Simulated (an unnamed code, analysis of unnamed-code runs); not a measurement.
# V_O (site 2) (+1) in a 96-atom cell of TiAl2O5 (Cmcm), part 2 of 2

How does the lattice of TiAl2O5 (Cmcm) respond to V_O (site 2) at charge +1, and which states lie at the filling edge? The model is a cell of 96 host atoms with 1 O taken out.

unnamed code; plane-wave PAW DFT, PBEsol; relaxation and single points of a defect supercell at fixed charge in a uniform background.

So far: The starting structure; Geometry, PBEsol.

## 3. Levels and charges at this geometry

Level of this step: plane-wave PAW DFT, PBEsol; single point of a charged defect supercell on the structure relaxed with PBEsol (unnamed code).

This run also reports how far each state near the gap is spread, and the spin density at the nuclei.

The input, qp1_M1.point/input.yaml:

```yaml
crystal:
  checkpoint: "../qp1_M1.relax_smeared.run"
  host: checkpoint
total_charge: 1
basis:
  ecutwfc: 420
  xc_grid: 2
hamiltonian:
  xc: pbesol
kpoints:
  mp_grid: { grid: [1, 1, 1] }
magnetization:
  spin_polarized: true
  initial_magnetization: 1
  spin_locking: { lock_magnetization: hard }
scf:
  occupations: { method: fermi_dirac, width: 0.01 }
  max_iter: 80
output:
  forces: true
  eigenvalues: true
  charged_corrections:
    epsilon: [4.04, 4.01, 4.42]
    static_epsilon: [10.47, 9.5, 23.16]
    defect_position: [0.395883, 0.687649, 0.433257]
  eigenstates: { localisation: true }
  populations: true
  efg: {}
checkpoint:
  read: "../qp1_M1.relax_smeared.run"
  write: "../qp1_M1.point.run"
  compress: false
  write_wavefunctions: false
  write_every: 100000
```

Launch:

```
> dft run input.yaml --threads 4 --pin off --max-ram 7536MiB --backend cpu --events-out ev --progress --plain --runs-dir out
```

Numbers of over 12 decimals in the logs are rounded to 6 here.

What it wrote:

```text
[...]
crystal.checkpoint: the structure is that of <dir>, a `relax` run, at its step 6: its result, under pbesol at a charge of 1 e; 95 atoms read, 0 with a starting moment; crystal.structure_sha256 for this input is
[...]
Crystal: 95 atoms, lattice volume = 975.729 Å³
Basis set: ecut = 420 eV, 19047 PW (Γ), exchange–correlation on 150×144×144 points (8 copies of the dense FFT grid, shifted against one another)
Bands: 380, of which v1, the nominal top of the filled ones, is band 285 counted from 1 (284 counted from 0)
Symmetry: 1 space group operations
[...]
k-points: 1
[...]
Stability of the state it starts from, as read at its close in the collinear treatment: not read negative (Ritz values of 1 − χ₀K, real part plus size of imaginary part, from 1.1 to 1.2, by its mixing steps under no symmetry); [...]
Starting moments: Σ|m| = 1 μB on 95 of 95 sites; this step starts from the density that it was given
[...]
SCF iter   1: F=—  HF=-75514.208935 eV  |F-HF|=—  |Δ(HF+E_count)|=         —  Δρ=5.17e-7 (↑4.90e-7 ↓5.17e-7)  dr2=1.04e-8  dr2_m=1.82e-10  M=1.000 μB ∫|m|=1.060 μB  β_m=0.30  ethr=5.73e-12  ⟨swp⟩=4.5  Hψ=1901  notcnv=0
[...]
SCF iter   2: F=-75514.208935 eV  HF=-75514.208935 eV  |F-HF|=1.82e-9  |Δ(HF+E_count)|=  8.73e-11  Δρ=2.50e-7 (↑2.50e-7 ↓2.30e-7)  dr2=1.97e-9  dr2_m=1.58e-10  M=1.000 μB ∫|m|=1.060 μB  ethr=1.82e-12  ⟨swp⟩=2.0  Hψ=1333  notcnv=0
SCF 1 converged in 2 iterations: F = -75514.208935 eV  dr2 = 1.97e-9
[...]
SCF converged after 2 iterations
[...]
Magnetization: 1.0000 μB (285.0000 up, 284.0000 down)
Absolute magnetization: 1.0621 μB (∫|ρ↑−ρ↓|, with the PAW one-centre terms)
[...]
Per-site moments (μB) at R_I (Å): [(0.011941, 0.756935), (0.00214944, 0.755006), (-1.5699332346255144e-6, 0.759689), [... 92 left out ...]
Free energy (F): -75514.208935 eV
[...]
Internal energy: -75514.208935 eV  (E = F + TS)
E sigma→0 (E₀):  -75514.208935 eV
Fermi energy:    9.530211 (↑ 9.530780, ↓ 8.265244) eV
[...]
--- Forces (eV/Å), atoms counted from 1 ---
  atom   1  Ti     0.00124220     0.00209924    -0.00123803
  atom   2  Ti    -0.00059424    -0.00013394    -0.00041043
  [... 19 atoms left out ...]
  atom  22  Al    -0.00202719    -0.00102010     0.00056891
  [... 2 atoms left out ...]
  atom  25  O     -0.00095034    -0.00065293     0.00049777
  [... 3 atoms left out ...]
  atom  29  O      0.00117812     0.00100437     0.00003657
  [... 19 atoms left out ...]
  atom  49  Ti     0.00434880     0.00059220    -0.00277863
  [... 3 atoms left out ...]
  atom  53  Al    -0.00057920    -0.00142020    -0.00186078
  atom  54  Al    -0.00406026     0.00056118    -0.00035629
  [... 2 atoms left out ...]
  atom  57  O      0.00169439     0.00066139     0.00078865
  [... 2 atoms left out ...]
  atom  60  O      0.00495225     0.00202202     0.00179547
  [... 1 atom left out ...]
  atom  62  O     -0.00243899    -0.00418353     0.00390602
  atom  63  O      0.00162095     0.00098607    -0.00057932
  [... 32 atoms left out ...]
  max |Σ_I F_I| component: 2.58e-5 eV/Å
--- PAW observables at the nuclei: V_zz in 10²¹ V/m², potentials from the cell's mean, atoms counted from 1 ---
  [... 42 lines on atoms farther from the defect left out ...]
  atom  22  Al V_zz =    -1.938559   η = 0.9449   by run symmetry: allowed
            electrostatic potential = -1229.643497 V   contact ρ = 10037.694527 e/Å³   contact ρ_s (e/Å³): all electrons +0.569102, valence +0.580003
  [... 4 lines on atoms farther from the defect left out ...]
  atom  25  O  V_zz =    +3.182037   η = 0.8961   by run symmetry: allowed
[...]
atom  29  O  V_zz =    -3.086916   η = 0.7031   by run symmetry: allowed
[...]
atom  49  Ti V_zz =    -3.595745   η = 0.2936   by run symmetry: allowed
[...]
atom  53  Al V_zz =    +1.532320   η = 0.9272   by run symmetry: allowed
[...]
atom  54  Al V_zz =    -1.893132   η = 0.9309   by run symmetry: allowed
[...]
atom  57  O  V_zz =    +3.211176   η = 0.9017   by run symmetry: allowed
[...]
atom  60  O  V_zz =    -3.088075   η = 0.6843   by run symmetry: allowed
[...]
atom  62  O  V_zz =    +2.230054   η = 0.6856   by run symmetry: allowed
[...]
atom  63  O  V_zz =    +0.834647   η = 0.7573   by run symmetry: allowed
[...]
F Makov-Payne    = n/a  (the rows are of the electrons' constant alone; dft place-levels tells what screens the charge)
[...]
--- Band table (eV) ---
[...]
--- Löwdin populations: 95 sites ---
  site symbol       q [e]    m [muB]
     0     Ti     10.5599     0.0191
     1     Ti     10.5599     0.0037
  [... 19 atoms left out ...]
    21     Al      1.8619     0.1634
  [... 2 atoms left out ...]
    24      O      6.7828     0.0246
  [... 3 atoms left out ...]
    28      O      6.6633     0.0113
  [... 19 atoms left out ...]
    48     Ti     10.6324     0.1849
  [... 3 atoms left out ...]
    52     Al      1.7894     0.0546
    53     Al      1.8695     0.1728
  [... 2 atoms left out ...]
    56      O      6.7829     0.0254
  [... 2 atoms left out ...]
    59      O      6.6623     0.0126
  [... 1 atom left out ...]
    61      O      6.6653     0.0184
    62      O      6.6679     0.0001
  [... 32 atoms left out ...]
  spilling = 0.006256 (of n_electrons = 569.000000)
```

Run time: 25 s. Hardware: 4 threads of Intel Xeon Platinum 8488C (Sapphire Rapids), shared host; peak memory 2.2 GiB.

States next to the filling edge at the first k-point, on the run's own zero (eigenstates.tsv). The participation number counts the atoms that a state is spread over, of 95; bands count from 0.

| spin | band | energy (eV) | occupation | participation | largest share on | share |
| --- | --- | --- | --- | --- | --- | --- |
| down | 278 | 6.388 | 1.00 | 34.1 | O70 | 0.06 |
| down | 279 | 6.397 | 1.00 | 33.9 | O7 | 0.07 |
| down | 280 | 6.428 | 1.00 | 46.4 | O79 | 0.04 |
| down | 281 | 6.456 | 1.00 | 45.8 | O44 | 0.04 |
| down | 282 | 6.479 | 1.00 | 42.5 | O78 | 0.04 |
| down | 283 | 6.725 | 1.00 | 51.1 | O74 | 0.03 |
| down | 284 | 9.806 | 0.00 | 18.1 | Ti81 | 0.09 |
| down | 285 | 9.966 | 0.00 | 16.6 | Ti49 | 0.14 |
| down | 286 | 10.021 | 0.00 | 14.8 | Ti81 | 0.13 |
| down | 287 | 10.060 | 0.00 | 10.1 | Ti34 | 0.19 |
| down | 288 | 10.073 | 0.00 | 11.8 | Ti17 | 0.15 |
| up | 279 | 6.395 | 1.00 | 32.1 | O7 | 0.07 |
| up | 280 | 6.424 | 1.00 | 46.4 | O79 | 0.04 |
| up | 281 | 6.454 | 1.00 | 46.2 | O44 | 0.04 |
| up | 282 | 6.477 | 1.00 | 42.5 | O78 | 0.04 |
| up | 283 | 6.722 | 1.00 | 50.7 | O74 | 0.03 |
| up | 284 | 9.277 | 1.00 | 13.3 | Ti49 | 0.16 |
| up | 285 | 9.785 | 0.00 | 18.4 | Ti81 | 0.08 |
| up | 286 | 9.991 | 0.00 | 12.0 | Ti17 | 0.14 |
| up | 287 | 10.040 | 0.00 | 9.5 | Ti1 | 0.20 |
| up | 288 | 10.053 | 0.00 | 9.0 | Ti34 | 0.21 |
| up | 289 | 10.101 | 0.00 | 10.3 | Ti18 | 0.19 |

Under PBEsol at the zone centre alone, the highest filled state is spin up, spread over 13 of 95 atoms, and the lowest empty one, 0.51 eV above it, is spin up, spread over 18 of 95 atoms.

Valence electrons by atom (Löwdin), nearest atoms first, with the excess over far atoms of the same element, which can also hold differences between inequivalent host sites (the log counts sites from 0):

| atom | distance from the centre (Å) | electrons | excess |
| --- | --- | --- | --- |
| Al54 | 1.96 | 1.870 | 0.097 |
| Al22 | 1.97 | 1.862 | 0.090 |
| Al53 | 2.16 | 1.789 | 0.017 |
| Ti49 | 2.19 | 10.632 | 0.071 |
| O25 | 2.36 | 6.783 | 0.072 |
| O57 | 2.37 | 6.783 | 0.072 |
| O29 | 2.46 | 6.663 | -0.047 |
| O60 | 2.46 | 6.662 | -0.048 |

The largest moments in the atoms' spheres: Ti49 0.08, Ti50 0.02, O57 0.02, Ti18 0.02, O25 0.02, Ti80 0.02 μB.

Contact couplings A = (2/3) μ0 ge μB gN μN ρs / (2S h), for each element's most abundant magnetic isotope:

| atom | isotope | distance from the centre (Å) | contact spin density (e/Å³) | A (MHz) |
| --- | --- | --- | --- | --- |
| Al54 | 27Al | 1.96 | 0.646 | 111.5 |
| Al22 | 27Al | 1.97 | 0.569 | 98.3 |
| O25 | 17O | 2.36 | 0.342 | -30.7 |
| O57 | 17O | 2.37 | 0.333 | -29.9 |
| O60 | 17O | 2.46 | 0.274 | -24.6 |
| O29 | 17O | 2.46 | 0.260 | -23.4 |
| O58 | 17O | 3.97 | 0.225 | -20.2 |
| Al36 | 27Al | 5.62 | 0.112 | 19.4 |
| Al38 | 27Al | 4.25 | 0.0850 | 14.7 |
| O47 | 17O | 2.84 | 0.134 | -12.1 |

From the caveats of place-levels on the PBEsol run of this state at the zone centre alone, each cut to its opening words:

- charge +1 (1 μB): it parts from the run at its places by a charge that spreads by about 2 Å along one vector (1.7 Å or more is wide), by the spins about the atoms, where the [...]
- charge +1 (1 μB): its only k-point is the zone centre, where a defect's energies can be off by tenths of an eV or more
- charge +1 (1 μB): flagged: stability check not made

## 4. Outcome

```
charge                                                                 : +1
total moment                                                           : 1.00 μB, locked in the input
energy gained in the first finished relaxation of this state as set up : 1.76 eV, from the randomly displaced start
largest displacement from the ideal sites                              : 0.16 Å
atoms nearest to the centre                                            : Al 1.96, Al 1.97, Al 2.16, Ti 2.19, O 2.36, O 2.37 Å
correction by place-levels, image charge and alignment (PBEsol)        : 0.05 eV
highest filled state at the first k-point                              : spin up, spread over 13 of 95 atoms
lowest empty state at the first k-point                                : 0.51 eV above it, spin up, spread over 18 of 95 atoms
largest contact hyperfine coupling                                     : 112 MHz (27Al, Al54)
```

In words: At charge +1 the cell relaxes by 1.76 eV from its start (a figure that depends in part on that start) in its first finished relaxation; after the last one (PBEsol) atoms stand up to 0.16 Å from the ideal sites; at the first k-point the highest filled state is spread over 13 of 95 atoms and the lowest empty one lies 0.51 eV above it. place-levels (PBEsol) holds charge +1 at 1 μB, and puts (+1/0) at 2.74 eV above the valence top, with a gap of 3.02 eV. The energy fell by 1.764 eV from the randomly displaced start; against the sites as typed, Al53 ends farthest off, by 0.16 Å, once the mean shift is taken out. Against a neutral run at the same places, place-levels reads the difference in charge as wide (1.98 Å where it is widest against the cell, wide from 1.67 Å); the carrier so read can be that of either run. What this leaves open: sampling at the zone centre alone can move energies of charged and open-shell states by tenths of an eV or more in cells of this size; PBEsol makes the gap too small and tends to spread out bound carriers.

[Logs are printed without paths, hosts, clocks, repeated set-up lines and the standing remarks that a program may print on its own settings, such as how far it seeks lower states.]

[Hosts, paths, dates, database ids (printed as entryN), source tags and the programs' standing remarks are cut or masked in the printed files.]

[A defect's name tells the site on which it was built; relaxed atoms can leave that site.]

[For some hosts the program warned that the k-mesh of the response run may be too coarse for force constants and the static dielectric constant; such warnings are not shown here.]
